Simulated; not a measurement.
# SiO2 (P3_121): B_O, q = 0, part 2 of 2

Wanted: the geometry of B_O at charge 0 in SiO2 (P3_121), and the states that it brings. We take a cell of 72 host atoms with 1 O taken out and 1 B put in.

Plane-wave PAW DFT, r2SCAN; relaxation and single points of a defect supercell.

So far: Starting point; Geometry, r2SCAN.

## Step 3: Single point on the relaxed structure

Level of this step: plane-wave PAW DFT, r2SCAN; single point of a neutral defect supercell on the structure relaxed with r2SCAN; PAW set soft_1.

The relaxed structure is kept and the sampling changed to a 2×2×2 shifted mesh. This run also reports how far each state near the gap is spread, and the spin density at the nuclei.

The sampling is now a 2×2×2 shifted mesh.

File q0_M1.point/input.yaml:

```yaml
crystal:
  checkpoint: "../q0_M1.relax.run"
  host: checkpoint
basis:
  ecutwfc: 500
  xc_grid: 2
hamiltonian:
  xc: r2scan
  pseudopotentials: { kind: paw, paw: { folder: soft_1 } }
kpoints:
  mp_grid: { grid: [2, 2, 2], shift: [0.5, 0.5, 0.5] }
magnetization:
  spin_polarized: true
  initial_magnetization: 1
  spin_locking: { lock_magnetization: hard }
scf:
  occupations: { method: fermi_dirac, width: 0.01 }
  max_iter: 100
output:
  forces: true
  eigenvalues: true
  charged_corrections:
    epsilon: [2.49, 2.49, 2.52]
    static_epsilon: [4.64, 4.64, 4.86]
    defect_position: [0.293394, 0.427913, 0.558959]
  eigenstates: { localisation: true }
  populations: true
  efg: {}
checkpoint:
  read: "../q0_M1.relax.run"
  write: "../q0_M1.point.run"
  compress: false
  write_wavefunctions: false
  write_every: 100000
```

Command:

```bash
dft run input.yaml --threads 4 --pin off --max-ram 15073MiB --backend cpu --events-out ev --progress --plain --runs-dir out
```

Numbers of over 12 decimals in the logs are rounded to 6 here.

The program printed:

```text
[...]
crystal.checkpoint: the structure is that of <dir>, a `relax` run, at its step 9: its result, under r2scan at a charge of 0 e; 72 atoms read, 0 with a starting moment; crystal.structure_sha256 for this input is
[...]
Crystal: 72 atoms, lattice volume = 908.797 Å³
Basis set: ecut = 500 eV, 23025 PW (Γ), exchange–correlation on 144×144×160 points (8 copies of the dense FFT grid, shifted against one another)
Bands: 263, of which v1, the nominal top of the filled ones, is band 191 counted from 1 (190 counted from 0)
Symmetry: 1 space group operations
[...]
k-points: 4 of 8 (time reversal used)
[...]
Stability of the state it starts from, as read at its close in the collinear treatment: not read, because the mixer in use, unlike msr1, does not test its closes by its own steps (another_mixer); its run was given moments
Starting moments: Σ|m| = 1 μB on 72 of 72 sites; this step starts from the density that it was given
[...]
SCF iter   8: F=-42304.102857 eV  HF=-42304.102857 eV  |F-HF|=1.32e-9  |Δ(HF+E_count)|=   1.30e-8  Δρ=5.31e-7 (↑5.31e-7 ↓3.96e-7)  dr2=5.80e-9  dr2_τ=4.51e-11  dr2_m=1.35e-10  M=1.000 μB ∫|m|=1.099 μB  ethr=4.48e-12  ⟨swp⟩=4.0  Hψ=5349  notcnv=0
SCF 1 converged in 8 iterations: F = -42304.102857 eV  dr2 = 5.80e-9
[...]
this state was not tested for a lower state beside it, because the mixer in use, unlike msr1, does not test its closes by its own steps (another_mixer; see scf.mixing.algorithm and scf.lower_state_search)
SCF converged after 8 iterations
Magnetization: 1.0000 μB (191.0000 up, 190.0000 down)
Absolute magnetization: 1.1000 μB (∫|ρ↑−ρ↓|, with the PAW one-centre terms)
[...]
Per-site moments (μB) at R_I (Å): [(4.5758650034535284e-6, 0.665839), (1.3175937041834739e-5, 0.663808), (1.2501812428730968e-6, 0.662619), [... 69 left out ...]
Free energy (F): -42304.102857 eV
[...]
Internal energy: -42304.102857 eV  (E = F + TS)
E sigma→0 (E₀):  -42304.102857 eV
Fermi energy:    5.487298 (↑ 5.487298, ↓ 4.936046) eV
[...]
--- Forces (eV/Å), atoms counted from 1 ---
  atom   1  Si    -0.00324614     0.00036490     0.00136997
  atom   2  Si    -0.00756359    -0.00583549    -0.00102580
  [... 1 atom left out ...]
  atom   4  O      0.00156362    -0.00106664     0.00738366
  [... 4 atoms left out ...]
  atom   9  O      0.00302223    -0.00534397    -0.00148503
  atom  10  Si     0.00970390     0.00055505     0.00519772
  [... 3 atoms left out ...]
  atom  14  B     -0.01321165     0.01500276    -0.00206798
  atom  15  O     -0.00541355     0.00445300    -0.00129981
  atom  16  O     -0.00247100    -0.01006654    -0.00442865
  [... 13 atoms left out ...]
  atom  30  Si     0.00734018    -0.00548433    -0.00544634
  [... 3 atoms left out ...]
  atom  34  O     -0.00747542     0.00474941    -0.00061668
  atom  35  O      0.00479503    -0.00049573    -0.00001138
  [... 9 atoms left out ...]
  atom  45  O      0.00211386    -0.00114562    -0.00231567
  [... 27 atoms left out ...]
  max |Σ_I F_I| component: 2.86e-3 eV/Å
--- PAW observables at the nuclei: V_zz in 10²¹ V/m², potentials from the cell's mean, atoms counted from 1 ---
  [... 6 lines on atoms farther from the defect left out ...]
  atom   4  O  V_zz =    +8.528803   η = 0.3288   by run symmetry: allowed
            electrostatic potential = -619.262049 V   contact ρ = 2152.793791 e/Å³   contact ρ_s (e/Å³): all electrons +0.000737, valence +0.007391
  [... 8 lines on atoms farther from the defect left out ...]
  atom   9  O  V_zz =    +8.524306   η = 0.3149   by run symmetry: allowed
[...]
atom  10  Si V_zz =    -4.288324   η = 0.0248   by run symmetry: allowed
[...]
atom  14  B  V_zz =    +5.716393   η = 0.5115   by run symmetry: allowed
[...]
atom  15  O  V_zz =    +8.732559   η = 0.2424   by run symmetry: allowed
[...]
atom  16  O  V_zz =    +8.133536   η = 0.1448   by run symmetry: allowed
[...]
atom  30  Si V_zz =    -3.897053   η = 0.2804   by run symmetry: allowed
[...]
atom  34  O  V_zz =    +8.018973   η = 0.1972   by run symmetry: allowed
[...]
atom  35  O  V_zz =    +8.046248   η = 0.2504   by run symmetry: allowed
[...]
atom  45  O  V_zz =    +8.948370   η = 0.2755   by run symmetry: allowed
[...]
--- Band table (eV; the first three rows and the last of 8) ---
[...]
[... further k-points left out ...]
--- Löwdin populations: 72 sites ---
  site symbol       q [e]    m [muB]
     0     Si      2.1985     0.0001
     1     Si      2.2051     0.0001
  [... 1 atom left out ...]
     3      O      6.7774     0.0042
  [... 4 atoms left out ...]
     8      O      6.7898     0.0024
     9     Si      2.4489     0.0025
  [... 3 atoms left out ...]
    13      B      3.3573     0.8968
    14      O      6.7815     0.0243
    15      O      6.7815     0.0163
  [... 13 atoms left out ...]
    29     Si      2.4528     0.0097
  [... 3 atoms left out ...]
    33      O      6.7785    -0.0001
    34      O      6.7827     0.0007
  [... 9 atoms left out ...]
    44      O      6.7916     0.0006
  [... 27 atoms left out ...]
  spilling = 0.013654 (of n_electrons = 381.000000)
```

Run time: 5.5 min. Hardware: 4 threads of Arm Neoverse V1, shared host; peak memory 6.2 GiB.

Reading the cycles: dr2 is the Hartree energy of the density residual (eV), the measure of convergence; HF is the Harris–Foulkes estimate of the energy, which meets the free energy F at convergence.

Under r2SCAN at a 2×2×2 shifted mesh the largest force component on this structure is 0.02 eV/Å.

States next to the filling edge at the first k-point, on the run's own zero (eigenstates.tsv). The participation number counts the atoms that a state is spread over, of 72; bands count from 0.

| spin | band | energy (eV) | occupation | participation | largest share on | share |
| --- | --- | --- | --- | --- | --- | --- |
| down | 184 | 1.888 | 1.00 | 31.6 | O43 | 0.07 |
| down | 185 | 1.919 | 1.00 | 27.2 | O5 | 0.08 |
| down | 186 | 1.934 | 1.00 | 33.3 | O68 | 0.06 |
| down | 187 | 1.970 | 1.00 | 41.8 | O42 | 0.04 |
| down | 188 | 1.985 | 1.00 | 39.9 | O8 | 0.05 |
| down | 189 | 3.253 | 1.00 | 5.4 | B14 | 0.37 |
| down | 190 | 6.620 | 0.00 | 2.3 | B14 | 0.65 |
| down | 191 | 7.392 | 0.00 | 2.7 | B14 | 0.60 |
| down | 192 | 9.602 | 0.00 | 65.3 | O59 | 0.02 |
| down | 193 | 10.241 | 0.00 | 51.7 | O62 | 0.03 |
| down | 194 | 10.382 | 0.00 | 48.8 | O5 | 0.05 |
| up | 185 | 1.915 | 1.00 | 27.0 | O5 | 0.08 |
| up | 186 | 1.930 | 1.00 | 32.3 | O68 | 0.06 |
| up | 187 | 1.958 | 1.00 | 40.7 | O42 | 0.04 |
| up | 188 | 1.978 | 1.00 | 38.2 | O8 | 0.05 |
| up | 189 | 3.046 | 1.00 | 5.6 | B14 | 0.36 |
| up | 190 | 4.720 | 1.00 | 2.1 | B14 | 0.68 |
| up | 191 | 6.255 | 0.00 | 2.2 | B14 | 0.67 |
| up | 192 | 9.579 | 0.00 | 65.3 | O59 | 0.02 |
| up | 193 | 10.236 | 0.00 | 52.2 | O62 | 0.03 |
| up | 194 | 10.348 | 0.00 | 48.3 | O5 | 0.05 |
| up | 195 | 10.481 | 0.00 | 59.7 | O59 | 0.03 |

Under r2SCAN at the first k-point of a 2×2×2 shifted mesh, the highest filled state is spin up, spread over 2 of 72 atoms, and the lowest empty one, 1.53 eV above it, is spin up, spread over 2 of 72 atoms.

Löwdin populations of the atoms near the centre, and their excess over far atoms of the same element, which can also hold differences between inequivalent host sites (the log counts sites from 0):

```csv
atom,distance from the centre (Å),electrons,excess
B14,0.32,3.357,-
Si10,1.80,2.449,0.249
Si30,1.84,2.453,0.253
O16,2.64,6.781,-0.009
O15,2.78,6.781,-0.009
O4,2.78,6.777,-0.013
O35,2.83,6.783,-0.008
O34,2.87,6.778,-0.012
```

The largest moments in the atoms' spheres: B14 0.35, O15 0.02, O16 0.01, O27 0.01, O58 0.01, O26 0.01 μB.

Contact couplings A = (2/3) μ0 ge μB gN μN ρs / (2S h), for each element's most abundant magnetic isotope:

```csv
atom,isotope,distance from the centre (Å),contact spin density (e/Å³),A (MHz)
B14,11B,0.32,1.33,283.3
O16,17O,2.64,0.306,-27.5
O15,17O,2.78,0.218,-19.6
O26,17O,3.28,0.131,-11.7
O27,17O,3.38,0.102,-9.2
Si12,29Si,4.11,0.0677,-8.9
O58,17O,3.61,0.0945,-8.5
Si30,29Si,1.84,0.0548,-7.2
O70,17O,3.53,0.0790,-7.1
Si10,29Si,1.80,-0.0320,4.2
```

From the caveats of place-levels on the r2SCAN run of this state at a 2×2×2 shifted mesh, each cut to its opening words:

- charge 0 (1 μB): its displacements don't fall off away from the defect: farther atoms stand 0.04 Å off the host's places
- charge 0 (1 μB): flagged: stability check not made

## Step 4: Outcome

```yaml
charge: 0
total_moment: 1.00 μB, locked in the input
energy_gained_in_the_first_finished_relaxation_of_this_state_as_set_up: 6.05 eV, from the randomly displaced start
largest_displacement_from_the_ideal_sites: 0.40 Å
neighbours_of_b14: Si 1.93, Si 1.93, O 2.83, O 2.87, O 2.88, O 2.91, O 2.92 Å
move_of_b14_off_its_site: 0.32 Å
highest_filled_state_at_the_first_k_point: spin up, spread over 2 of 72 atoms
lowest_empty_state_at_the_first_k_point: 1.53 eV above it, spin up, spread over 2 of 72 atoms
largest_contact_hyperfine_coupling: 283 MHz (11B, B14)
```

At charge 0 the cell relaxes by 6.05 eV from its start (a figure that depends in part on that start) in its first finished relaxation; after the last one (r2SCAN) atoms stand up to 0.40 Å from the ideal sites; at the first k-point the highest filled state is spread over 2 of 72 atoms and the lowest empty one lies 1.53 eV above it. place-levels (r2SCAN) holds charge 0 at 1 μB (lowest) and 3 μB (1.72 eV over the lowest), and puts (+1/0) at 2.30 eV and (0/−1) at 4.45 eV above the valence top, with a gap of 6.60 eV. The energy fell by 6.051 eV from the randomly displaced start; against the sites as typed, O9 ends farthest off, by 0.40 Å, once the mean shift is taken out. Limits: r2SCAN makes the gap too small and tends to spread out bound carriers.

[Logs are printed without paths, hosts, clocks, repeated set-up lines and the standing remarks that a program may print on its own settings, such as how far it seeks lower states.]

[Hosts, paths, dates, database ids (printed as entryN), source tags and the programs' standing remarks are cut or masked in the printed files.]

[A defect's name tells the site on which it was built; relaxed atoms can leave that site.]

[For some hosts the program warned that the k-mesh of the response run may be too coarse for force constants and the static dielectric constant; such warnings are not shown here.]
